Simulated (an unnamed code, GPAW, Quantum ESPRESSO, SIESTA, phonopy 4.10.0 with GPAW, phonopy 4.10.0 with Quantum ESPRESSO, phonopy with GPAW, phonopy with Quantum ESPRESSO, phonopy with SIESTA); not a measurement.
# TiS2 (P-3m1): frozen phonons in the unit cell

Wanted: relaxed cell and Γ modes of TiS2 (P-3m1), from more than one program.

Program: Quantum ESPRESSO 7.5. Level of theory: DFT LDA, plane waves, GBRV ultrasoft pseudopotentials (first level). Results are calculated unless marked as measured.

Most raw output is cut from this account.

The database entry behind the starting cell is an old determination (1949), so it need not match the best structure at ambient conditions.

**1. The structure**

The structure is trigonal, space group P-3m1 (No. 164). The conventional cell has a = 3.412 Å, b = 3.412 Å, c = 5.695 Å, α = 90.00°, β = 90.00°, γ = 120.00°. Ti has 6 S at 2.43 Å nearest. Nearest to S lie 3 Ti at 2.43 Å. Farther neighbours and most contacts between anions are not listed.

Structure file:

```cif
data_structure
_symmetry_space_group_name_H-M 'P-3m1'
_symmetry_Int_Tables_number 164
_cell_length_a 3.4120
_cell_length_b 3.4120
_cell_length_c 5.6950
_cell_angle_alpha 90.000
_cell_angle_beta 90.000
_cell_angle_gamma 120.000
_cell_volume 57.42
loop_
_atom_site_label
_atom_site_type_symbol
_atom_site_symmetry_multiplicity
_atom_site_Wyckoff_symbol
_atom_site_fract_x
_atom_site_fract_y
_atom_site_fract_z
_atom_site_occupancy
Ti1 Ti 1 a 0.00000 0.00000 0.00000 1
S1 S 2 d 0.33333 0.66667 0.25000 1
```

**2. A probe with smearing**

A cheap run with smearing and empty bands tells whether the crystal has a gap, which sets the smearing width and the k meshes later on.

This step: DFT LDA, scalar-relativistic, plane waves, PAW; PAW set soft_1 (unnamed code).

Contents of input.yaml:

```yaml
crystal:
  lattice:
    - [3.412, 0.0, 0.0]
    - [-1.706, 2.9548786777, 0.0]
    - [0.0, 0.0, 5.695]
  atoms:
    - { symbol: Ti, position: [0.0, 0.0, 0.0] }
    - { symbol: S, position: [0.3333333333, 0.6666666667, 0.25] }
    - { symbol: S, position: [0.6666666667, 0.3333333333, 0.75] }
kpoints:
  mp_grid: { grid: [6, 6, 4] }
hamiltonian:
  xc: lda
  pseudopotentials: { kind: paw, paw: { folder: soft_1 }, xc_functional: pbe }
scf:
  occupations: { method: gaussian, width: 0.1 }
output:
  forces: true
  stress: true
  eigenvalues: true
```

On the command line:

```console
dft run input.yaml --threads 4 --pin off --max-ram 9216MiB --backend cpu --events-out ev --progress --plain --runs-dir out
```

Elapsed: 1.9 s, on 4 threads of Intel Xeon at 2.50GHz (Skylake/Cascade Lake), shared host; peak memory 0.34 GiB.

Numbers from this step:

```
pressure          : -6.226 GPa
volume per atom   : 19.14 Å³
gap on the k-mesh : 0 eV
```

No gap opens on this mesh, so smearing is kept; the start stands at -6.2 GPa.

**3. The level's own cell, Quantum ESPRESSO LDA**

A level has its own equilibrium cell, which is sought here; levels that aren't relaxed below take the first one's cell. Plane waves with GBRV ultrasoft potentials: the basis doesn't move with the atoms and converges with the cutoff.

This step: DFT LDA, plane waves, GBRV ultrasoft pseudopotentials (Quantum ESPRESSO 7.5).

Contents of relax.py:

```python
import os
import numpy as np
from ase.io import read, write
from ase.calculators.espresso import Espresso, EspressoProfile
from ase.constraints import FixSymmetry
from ase.optimize import BFGS
from ase.filters import FrechetCellFilter

def calculator(label):
    return Espresso(profile=EspressoProfile(command='mpirun -n 4 pw.x -nk 4', pseudo_dir=os.path.abspath('pseudo')), directory=label,
                    pseudopotentials={'Ti': 'Ti.upf', 'S': 'S.upf'}, kpts=(15, 15, 8),
                    input_data=dict(ecutwfc=54.0, ecutrho=324.0, occupations='smearing', smearing='fd', degauss=0.00735, conv_thr=1e-10,
                                    mixing_beta=0.7, electron_maxstep=200, tprnfor=True, tstress=True))

atoms = read('POSCAR')
atoms.set_constraint(FixSymmetry(atoms, symprec=1e-3))
atoms.calc = calculator('relax')
opt = BFGS(FrechetCellFilter(atoms), trajectory='relax.traj')
if not opt.run(fmax=0.002, steps=80):
    raise RuntimeError('relaxation not converged')
print('cell', atoms.cell.cellpar().round(4), 'volume per atom', round(atoms.get_volume() / len(atoms), 4))
```

Contents of POSCAR:

```
Ti S 
 1.0000000000000000
     3.4119999999999999    0.0000000000000000    0.0000000000000000
    -1.7060000000000000    2.9548786777000000    0.0000000000000000
     0.0000000000000000    0.0000000000000000    5.6950000000000003
 Ti  S  
   1   2
Direct
  0.0000000000000000  0.0000000000000000  0.0000000000000000
  0.3333333333000000  0.6666666667000000  0.2500000000000000
  0.6666666667000000  0.3333333333000000  0.7500000000000000
```

On the command line:

```console
python relax.py
```

Step by step:

| step | energy less that of the first step (eV) | largest force (eV/Å) | volume (Å³) |
| --- | --- | --- | --- |
| 1 | 0.0000 | 0.4272 | 57.42 |
| 2 | -0.0255 | 0.2458 | 56.81 |
| 3 | -0.0594 | 0.3148 | 54.90 |
| 4 | -0.0625 | 0.2861 | 54.79 |
| 5 | -0.0803 | 0.0181 | 53.00 |
| 6 | -0.0807 | 0.0303 | 53.06 |
| 7 | -0.0827 | 0.0651 | 53.10 |
| 8 | -0.0856 | 0.0856 | 52.85 |
| 9 | -0.0881 | 0.0669 | 52.23 |
| 10 | -0.0890 | 0.0269 | 51.87 |
| 11 | -0.0892 | 0.0001 | 51.75 |

| conventional cell, symmetrised | before | after | change |
| --- | --- | --- | --- |
| a (Å) | 3.412 | 3.314 | -2.9 % |
| b (Å) | 3.412 | 3.314 | -2.9 % |
| c (Å) | 5.695 | 5.441 | -4.5 % |
| volume (Å³/atom) | 19.14 | 17.25 | -9.9 % |

The atoms that moved most (Å, as changes of fractional coordinates times the final cell):

| atom | dx | dy | dz | length |
| --- | --- | --- | --- | --- |
| S2 | 0.000 | 0.000 | 0.063 | 0.063 |
| S3 | 0.000 | 0.000 | -0.063 | 0.063 |

The relaxed structure:

```xyz
3
Lattice="3.3141 0.0000 0.0000 -1.6570 2.8701 0.0000 0.0000 0.0000 5.4410" Properties=species:S:1:pos:R:3 pbc="T T T"
Ti    0.0000    0.0000    0.0000
S     0.0000    1.9134    1.4230
S     1.6570    0.9567    4.0180
```

Worked out from the results:

| Property | Result |
| --- | --- |
| volume per atom | 17.25 Å³ |

The cutoff is raised for this step, since the stress converges more slowly than the forces and a low one would shrink the cell.

**4. Displaced cells, Quantum ESPRESSO LDA (own cell)**

At the zone centre all cells move alike, so single atoms of the unit cell are moved, by 0.02 Å along the few directions that symmetry leaves unlike.

Contents of forces.py:

```python
import os
import numpy as np
from ase.io import read, write
from ase.calculators.espresso import Espresso, EspressoProfile
from glob import glob

def calculator(label):
    return Espresso(profile=EspressoProfile(command='mpirun -n 4 pw.x -nk 4', pseudo_dir=os.path.abspath('pseudo')), directory=label,
                    pseudopotentials={'Ti': 'Ti.upf', 'S': 'S.upf'}, kpts=(15, 15, 8),
                    input_data=dict(ecutwfc=40.0, ecutrho=240.0, occupations='smearing', smearing='fd', degauss=0.00735, conv_thr=1e-10,
                                    mixing_beta=0.7, electron_maxstep=200, tprnfor=True, tstress=False))

forces = []
for name in sorted(glob('POSCAR-*')):
    atoms = read(name, format='vasp')
    atoms.calc = calculator(name.replace('POSCAR', 'disp'))
    forces.append(atoms.get_forces())
    print(name, 'energy', round(atoms.get_potential_energy(), 6), 'eV  largest force', round(float(abs(forces[-1]).max()), 5), 'eV/A', flush=True)
np.save('forces.npy', np.array(forces))
```

Contents of POSCAR:

```
Ti S 
 1.0000000000000000
     3.3140935222182364    0.0000000000000000    0.0000000000000000
    -1.6570467861091183    2.8700891663246839    0.0000000000000000
     0.0000000000000000    0.0000000000000000    5.4409676999999999
 Ti  S  
   1   2
Direct
  0.0000000000000000  0.0000000000000000  0.0000000000000000
  0.3333333333333333  0.6666666666666666  0.2615307000000000
  0.6666666666666666  0.3333333333333333  0.7384693000000000
```

Contents of displace.py:

```python
import phonopy
from phonopy.interface.calculator import read_crystal_structure, write_supercells_with_displacements

cell, info = read_crystal_structure('POSCAR', interface_mode='vasp')
ph = phonopy.Phonopy(cell, supercell_matrix=[1, 1, 1], primitive_matrix='P')
ph.generate_displacements(distance=0.02)
write_supercells_with_displacements('vasp', ph.supercell, ph.supercells_with_displacements)
ph.save('phonopy_disp.yaml')
print(len(ph.supercells_with_displacements), 'displaced supercells of', len(ph.supercell), 'atoms')
```

On the command line:

```console
python displace.py
python forces.py
```

Hardware: 4 MPI ranks.

The largest force components lie between 0.18 and 0.26 eV/Å. The forces are taken at 40 Ry, well under the cutoff of the relaxation, so they carry a larger basis error.

**5. Force constants by phonopy, Quantum ESPRESSO LDA (own cell)**

Forces over shifts give the constants, symmetry fills in the rest, and the drift of the forces is removed so that the acoustic modes vanish at Γ.

Contents of phonons.py:

```python
import numpy as np
import phonopy

ph = phonopy.load('phonopy_disp.yaml', produce_fc=False, is_nac=False)
f = np.load('forces.npy')
ph.forces = f - f.mean(axis=1, keepdims=True)
ph.produce_force_constants()
ph.symmetrize_force_constants()
ph.run_qpoints([[0, 0, 0]])
print('THz', np.round(ph.qpoints.frequencies[0], 3))
ph.set_irreps([0, 0, 0], degeneracy_tolerance=0.05)
ph.show_irreps()
```

On the command line:

```console
python phonons.py
```

Numbers from this step:

- highest optical zone-centre mode (no LO-TO term): 389.1 cm⁻¹
- lowest optical zone-centre mode: 197.4 cm⁻¹

No LO-TO term; unit eigenvectors of the mass-weighted matrix. Modes at Γ, with each element's share of the kinetic energy:

| mode | frequency (cm⁻¹) | Ti % | S % |
| --- | --- | --- | --- |
| 1 | 0.0 | 43 | 57 |
| 2 | 0.0 | 43 | 57 |
| 3 | 0.0 | 43 | 57 |
| 4 | 197.4 | 57 | 43 |
| 5 | 197.4 | 57 | 43 |
| 6 | 247.8 | 0 | 100 |
| 7 | 247.8 | 0 | 100 |
| 8 | 343.0 | 0 | 100 |
| 9 | 389.1 | 57 | 43 |

Displacements in mode 4 (197.4 cm⁻¹), the largest set to 1:
```
Ti1  0.00  1.00  0.00
S2   0.00 -0.75  0.00
S3   0.00 -0.75  0.00
```

Displacements in mode 9 (389.1 cm⁻¹), the largest set to 1:
```
Ti1  0.00  0.00  1.00
S2   0.00  0.00 -0.75
S3   0.00  0.00 -0.75
```

The lowest optical mode at Γ lies at 197 cm⁻¹.

**6. Relaxing the cell, GPAW LDA**

A level has its own equilibrium cell, which is sought here; levels that aren't relaxed below take the first one's cell. Plane waves don't move with the atoms and converge with the cutoff; the PAW setups add fixed atomic parts.

This step: DFT LDA, scalar-relativistic, plane waves, GPAW PAW setups (GPAW 26.7.0).

Contents of relax.py:

```python
import os
import numpy as np
from ase.io import read, write
from gpaw import GPAW, PW, FermiDirac
from ase.constraints import FixSymmetry
from ase.optimize import BFGS
from ase.filters import FrechetCellFilter

def calculator(label):
    return GPAW(mode=PW(650), xc='LDA', kpts={'size': (15, 15, 8), 'gamma': True}, occupations=FermiDirac(0.1),
                convergence={'forces': 1e-4, 'density': 1e-7}, maxiter=200, txt=label + '.txt')

atoms = read('POSCAR')
atoms.set_constraint(FixSymmetry(atoms, symprec=1e-3))
atoms.calc = calculator('relax')
opt = BFGS(FrechetCellFilter(atoms), trajectory='relax.traj')
if not opt.run(fmax=0.002, steps=80):
    raise RuntimeError('relaxation not converged')
print('cell', atoms.cell.cellpar().round(4), 'volume per atom', round(atoms.get_volume() / len(atoms), 4))
```

POSCAR is that of step 4.

On the command line:

```console
mpirun -n 4 gpaw python relax.py
```

Hardware: 4 MPI ranks.

Relaxation path:

| step | energy less that of the first step (eV) | largest force (eV/Å) | volume (Å³) |
| --- | --- | --- | --- |
| 1 | 0.0000 | 0.0383 | 51.75 |
| 2 | -0.0001 | 0.0294 | 51.76 |
| 3 | -0.0001 | 0.0038 | 51.77 |
| 4 | -0.0001 | 0.0008 | 51.76 |
| 5 | 0.0000 | 0.0120 | 51.66 |
| 6 | 0.0002 | 0.0097 | 51.59 |
| 7 | 0.0002 | 0.0031 | 51.56 |
| 8 | 0.0002 | 0.0000 | 51.56 |
| 9 | 0.0002 | 0.0034 | 51.56 |
| 10 | 0.0002 | 0.0047 | 51.57 |
| 11 | 0.0002 | 0.0028 | 51.57 |
| 12 | 0.0002 | 0.0007 | 51.57 |

| conventional cell, symmetrised | before | after | change |
| --- | --- | --- | --- |
| a (Å) | 3.314 | 3.314 | -0.0 % |
| b (Å) | 3.314 | 3.314 | -0.0 % |
| c (Å) | 5.441 | 5.423 | -0.3 % |
| volume (Å³/atom) | 17.25 | 17.19 | -0.4 % |

The relaxed structure:

```
Ti S
1.0
     3.31367    0.00000    0.00000
    -1.65683    2.86972    0.00000
     0.00000    0.00000    5.42320
Ti S
1 2
Direct
  0.00000 0.00000 0.00000
  0.33333 0.66667 0.26278
  0.66667 0.33333 0.73722
```

Worked out from the results:

* volume per atom: 17.19 Å³

Its volume is 0.4 % below that of the first level. The cutoff is raised for this step, since the stress converges more slowly than the forces and a low one would shrink the cell.

**7. Displaced cells, GPAW LDA (own cell)**

Contents of forces.py:

```python
import os
import numpy as np
from ase.io import read, write
from gpaw import GPAW, PW, FermiDirac
from glob import glob
from ase.parallel import parprint, world

def calculator(label):
    return GPAW(mode=PW(600), xc='LDA', kpts={'size': (15, 15, 8), 'gamma': True}, occupations=FermiDirac(0.1),
                convergence={'forces': 1e-4, 'density': 1e-7}, maxiter=200, txt=label + '.txt')

forces = []
for name in sorted(glob('POSCAR-*')):
    atoms = read(name, format='vasp')
    atoms.calc = calculator(name.replace('POSCAR', 'disp'))
    forces.append(atoms.get_forces())
    parprint(name, 'energy', round(atoms.get_potential_energy(), 6), 'eV  largest force', round(float(abs(forces[-1]).max()), 5), 'eV/A', flush=True)
if world.rank == 0:
    np.save('forces.npy', np.array(forces))
```

Contents of POSCAR:

```
Ti S 
 1.0000000000000000
     3.3136681763790685    0.0000000000000000    0.0000000000000000
    -1.6568340881895347    2.8697208204563269    0.0000000000000000
     0.0000000000000000    0.0000000000000000    5.4231968000000004
 Ti  S  
   1   2
Direct
  0.0000000000000000  0.0000000000000000  0.0000000000000000
  0.3333333333333333  0.6666666666666666  0.2627781000000000
  0.6666666666666665  0.3333333333333333  0.7372219000000000
```

displace.py is that of step 4.

On the command line:

```console
python displace.py
mpirun -n 4 gpaw python forces.py
```

Hardware: 4 MPI ranks.

Worked out from the results:

```yaml
net_force_left_over_by_displaced_cell: 0, 1.00e-5, 0 eV/Å
```

The largest force components lie between 0.18 and 0.26 eV/Å.

**8. From forces to phonons, GPAW LDA (own cell)**

phonons.py is that of step 5.

On the command line:

```console
python phonons.py
```

Worked out from the results:

```yaml
highest_optical_zone_centre_mode_no_lo_to_term: 390.5 cm⁻¹
lowest_optical_zone_centre_mode: 197.1 cm⁻¹
```

No LO-TO term; unit eigenvectors of the mass-weighted matrix. Modes at Γ, with each element's share of the kinetic energy:

| mode | frequency (cm⁻¹) | Ti % | S % |
| --- | --- | --- | --- |
| 1 | 0.0 | 43 | 57 |
| 2 | 0.0 | 43 | 57 |
| 3 | 0.0 | 43 | 57 |
| 4 | 197.1 | 57 | 43 |
| 5 | 197.1 | 57 | 43 |
| 6 | 247.8 | 0 | 100 |
| 7 | 247.8 | 0 | 100 |
| 8 | 344.3 | 0 | 100 |
| 9 | 390.5 | 57 | 43 |

The highest optical mode goes from 389.1 cm⁻¹ in the first level to 390.5 cm⁻¹, in a cell 0.4 % smaller.

**9. The two compared: Quantum ESPRESSO LDA GBRV ultrasoft 40 (own cell) and GPAW LDA 600 (own cell)**

Modes are matched by rank at each shared wavevector, so modes of unlike symmetry can be paired where their order differs.

Numbers from this step:

```
root-mean-square difference : 0.81 cm⁻¹
largest difference          : 1.38 cm⁻¹
```

Mode numbers are those of the first run; the acoustic modes at Γ are left out. Frequencies side by side, by row:

| q (reciprocal lattice) | mode | Quantum ESPRESSO LDA GBRV ultrasoft 40 (own cell) (cm⁻¹) | GPAW LDA 600 (own cell) (cm⁻¹) |
| --- | --- | --- | --- |
| 0 0 0 | 4 | 197.4 | 197.1 |
| 0 0 0 | 5 | 197.4 | 197.1 |
| 0 0 0 | 6 | 247.8 | 247.8 |
| 0 0 0 | 7 | 247.8 | 247.8 |
| 0 0 0 | 8 | 343 | 344.3 |
| 0 0 0 | 9 | 389.1 | 390.5 |

The largest difference on the solved modes is 1.38 cm⁻¹, 0.35 % of the first level's highest frequency.

**10. The level's own cell, SIESTA LDA DZP**

A level has its own equilibrium cell, which is sought here; levels that aren't relaxed below take the first one's cell. Strictly confined atomic orbitals (DZP) keep the basis small; forces then carry an error of the basis and a ripple from the real-space grid.

This step: DFT LDA, numerical atomic orbitals (DZP), PseudoDojo norm-conserving pseudopotentials converted to PSML (SIESTA 5.4.2).

Contents of relax.py:

```python
import os
import numpy as np
from ase.io import read, write
from ase.units import Rydberg
from ase.calculators.siesta import Siesta
from ase.calculators.siesta.parameters import Species
from ase.constraints import FixSymmetry
from ase.optimize import BFGS
from ase.filters import FrechetCellFilter

def calculator(label):
    return Siesta(label='siesta', directory=label, command='mpirun -n 4 siesta < PREFIX.fdf > PREFIX.out', xc='PW92', basis_set='DZP',
                  energy_shift=0.005 * Rydberg, mesh_cutoff=800 * Rydberg, spin='non-polarized', pseudo_path=os.path.abspath('pseudo'), symlink_pseudos=True,
                  species=[Species(symbol=e, basis_set='DZP', pseudopotential=e + '.psml') for e in ['Ti', 'S']],
                  fdf_arguments={'kgrid.MonkhorstPack': ['15 0 0 0.0', '0 15 0 0.0', '0 0 8 0.0'], 'SCF.DM.Tolerance': 1e-6, 'MaxSCFIterations': 200, 'SCF.MustConverge': True,
                                 'ElectronicTemperature': '0.1 eV', 'SCF.Mixer.Weight': 0.2, 'SCF.Mixer.History': 8, 'Diag.ParallelOverK': True,
                                 'Grid.CellSampling': ['0.5 0.5 0.0', '0.5 0.0 0.5', '0.0 0.5 0.5']})

atoms = read('POSCAR')
atoms.set_constraint(FixSymmetry(atoms, symprec=1e-3))
atoms.calc = calculator('relax')
opt = BFGS(FrechetCellFilter(atoms), trajectory='relax.traj')
if not opt.run(fmax=0.002, steps=80):
    raise RuntimeError('relaxation not converged')
print('cell', atoms.cell.cellpar().round(4), 'volume per atom', round(atoms.get_volume() / len(atoms), 4))
```

Contents of POSCAR:

```
Ti S 
 1.0000000000000000
     3.3140935222182364    0.0000000000000000    0.0000000000000000
    -1.6570467861091183    2.8700891663246839    0.0000000000000000
     0.0000000000000000    0.0000000000000000    5.4409676999999999
 Ti  S  
   1   2
Direct
  0.0000000000000000  0.0000000000000000  0.0000000000000000
  0.3333333333333333  0.6666666666666666  0.2615307000000000
  0.6666666666666666  0.3333333333333333  0.7384693000000000
```

On the command line:

```console
python relax.py
```

The steps of the relaxation:

| step | energy less that of the first step (eV) | largest force (eV/Å) | volume (Å³) |
| --- | --- | --- | --- |
| 1 | 0.0000 | 0.2111 | 51.75 |
| 2 | -0.0012 | 0.1625 | 51.76 |
| 3 | -0.0033 | 0.0074 | 51.73 |
| 4 | -0.0037 | 0.0079 | 51.66 |
| 5 | -0.0049 | 0.0285 | 51.22 |
| 6 | -0.0051 | 0.0069 | 51.10 |
| 7 | -0.0052 | 0.0093 | 51.06 |
| 8 | -0.0052 | 0.0174 | 51.04 |
| 9 | -0.0053 | 0.0276 | 51.00 |
| 10 | -0.0054 | 0.0243 | 50.96 |
| 11 | -0.0054 | 0.0103 | 50.95 |
| 12 | -0.0054 | 0.0015 | 50.95 |
| 13 | -0.0054 | 0.0000 | 50.96 |

| conventional cell, symmetrised | before | after | change |
| --- | --- | --- | --- |
| a (Å) | 3.314 | 3.298 | -0.5 % |
| b (Å) | 3.314 | 3.298 | -0.5 % |
| c (Å) | 5.441 | 5.408 | -0.6 % |
| volume (Å³/atom) | 17.25 | 16.99 | -1.5 % |

The atoms that moved most (Å, as changes of fractional coordinates times the final cell):

| atom | dx | dy | dz | length |
| --- | --- | --- | --- | --- |
| S2 | 0.000 | 0.000 | 0.028 | 0.028 |
| S3 | 0.000 | 0.000 | -0.028 | 0.028 |

The relaxed structure:

```
CELL_PARAMETERS angstrom
3.29848 0.00000 0.00000
-1.64924 2.85657 0.00000
0.00000 0.00000 5.40802
ATOMIC_POSITIONS crystal
Ti 0.00000 0.00000 0.00000
S 0.33333 0.66667 0.26664
S 0.66667 0.33333 0.73336
```

Numbers from this step:

| Quantity | Value |
| --- | --- |
| volume per atom | 16.99 Å³ |

Its volume is 1.5 % below that of the first level.

(Part 1 of 2 ends here.)

[Host names and launcher messages were left out of these logs when they were recorded.]

[Logs are printed without paths, hosts, clocks, repeated set-up lines and the standing remarks that a program may print on its own settings, such as how far it seeks lower states.]

[Hosts, paths, dates, database ids (printed as entryN), source tags and the programs' standing remarks are cut or masked in the printed files.]
